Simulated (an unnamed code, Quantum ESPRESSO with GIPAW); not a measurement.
# Reading a 13C spectrum of CSO

A crystal of composition CSO (one database entry, not always the ambient form) has the 13C spectrum and parameters below, calculated by GIPAW (PBEsol; shifts against TMS, scatter of the reference line 0.8 ppm; spans on the shift scale).

Simulated spectrum: 13C MAS at 40 kHz, 23.5 T (251.6 MHz), lines broadened by 1.6 ppm; rigid lattice, with dipolar and J couplings left out. Its lines over 1.5 % of the strongest:

```tsv
δ (ppm)	area
469.8	0.02
310.9	0.26
151.9	1.00
-7.0	0.16
-166.0	0.06
```

```tsv
line	δ_iso (ppm)	relative area	span (ppm)	skew
A	151.9	1	392.9	1.00
```

Q: What surrounds each C site, and how symmetric is it?

A: skew ±1 point to an axis of order three or more.  The structure behind these values (space group R3m; other structures could give like values):

```tsv
line	surroundings	neighbours	bonds (Å)	site symmetry
A	COS	2	1.17 to 1.56	3m
```

Measured cost of this study's runs, whether or not they are used above (PBEsol, CSO, 3 atoms, k-mesh 4×4×4, cutoff 55 Ry), all on 4 MPI ranks of Intel Xeon Platinum 8259CL at 2.50GHz (Skylake/Cascade Lake), shared host:

| program | run | wall time |
| --- | --- | --- |
| Quantum ESPRESSO's pw.x | SCF | 32 s |
| Quantum ESPRESSO's gipaw.x | NMR shieldings | 47 s |

Each time is that of one step. Some steps read the files of earlier runs, which need not all be listed here.

[Banner, clock, file and message-heading lines were taken out of the pw.x and gipaw.x logs.]

[Logs are printed without paths, hosts, clocks, repeated set-up lines and the standing remarks that a program may print on its own settings, such as how far it seeks lower states.]

[Hosts, paths, dates, database ids (printed as entryN), source tags and the programs' standing remarks are cut or masked in the printed files.]

[This study's Quantum ESPRESSO runs used a patched development version (8.0dev).]
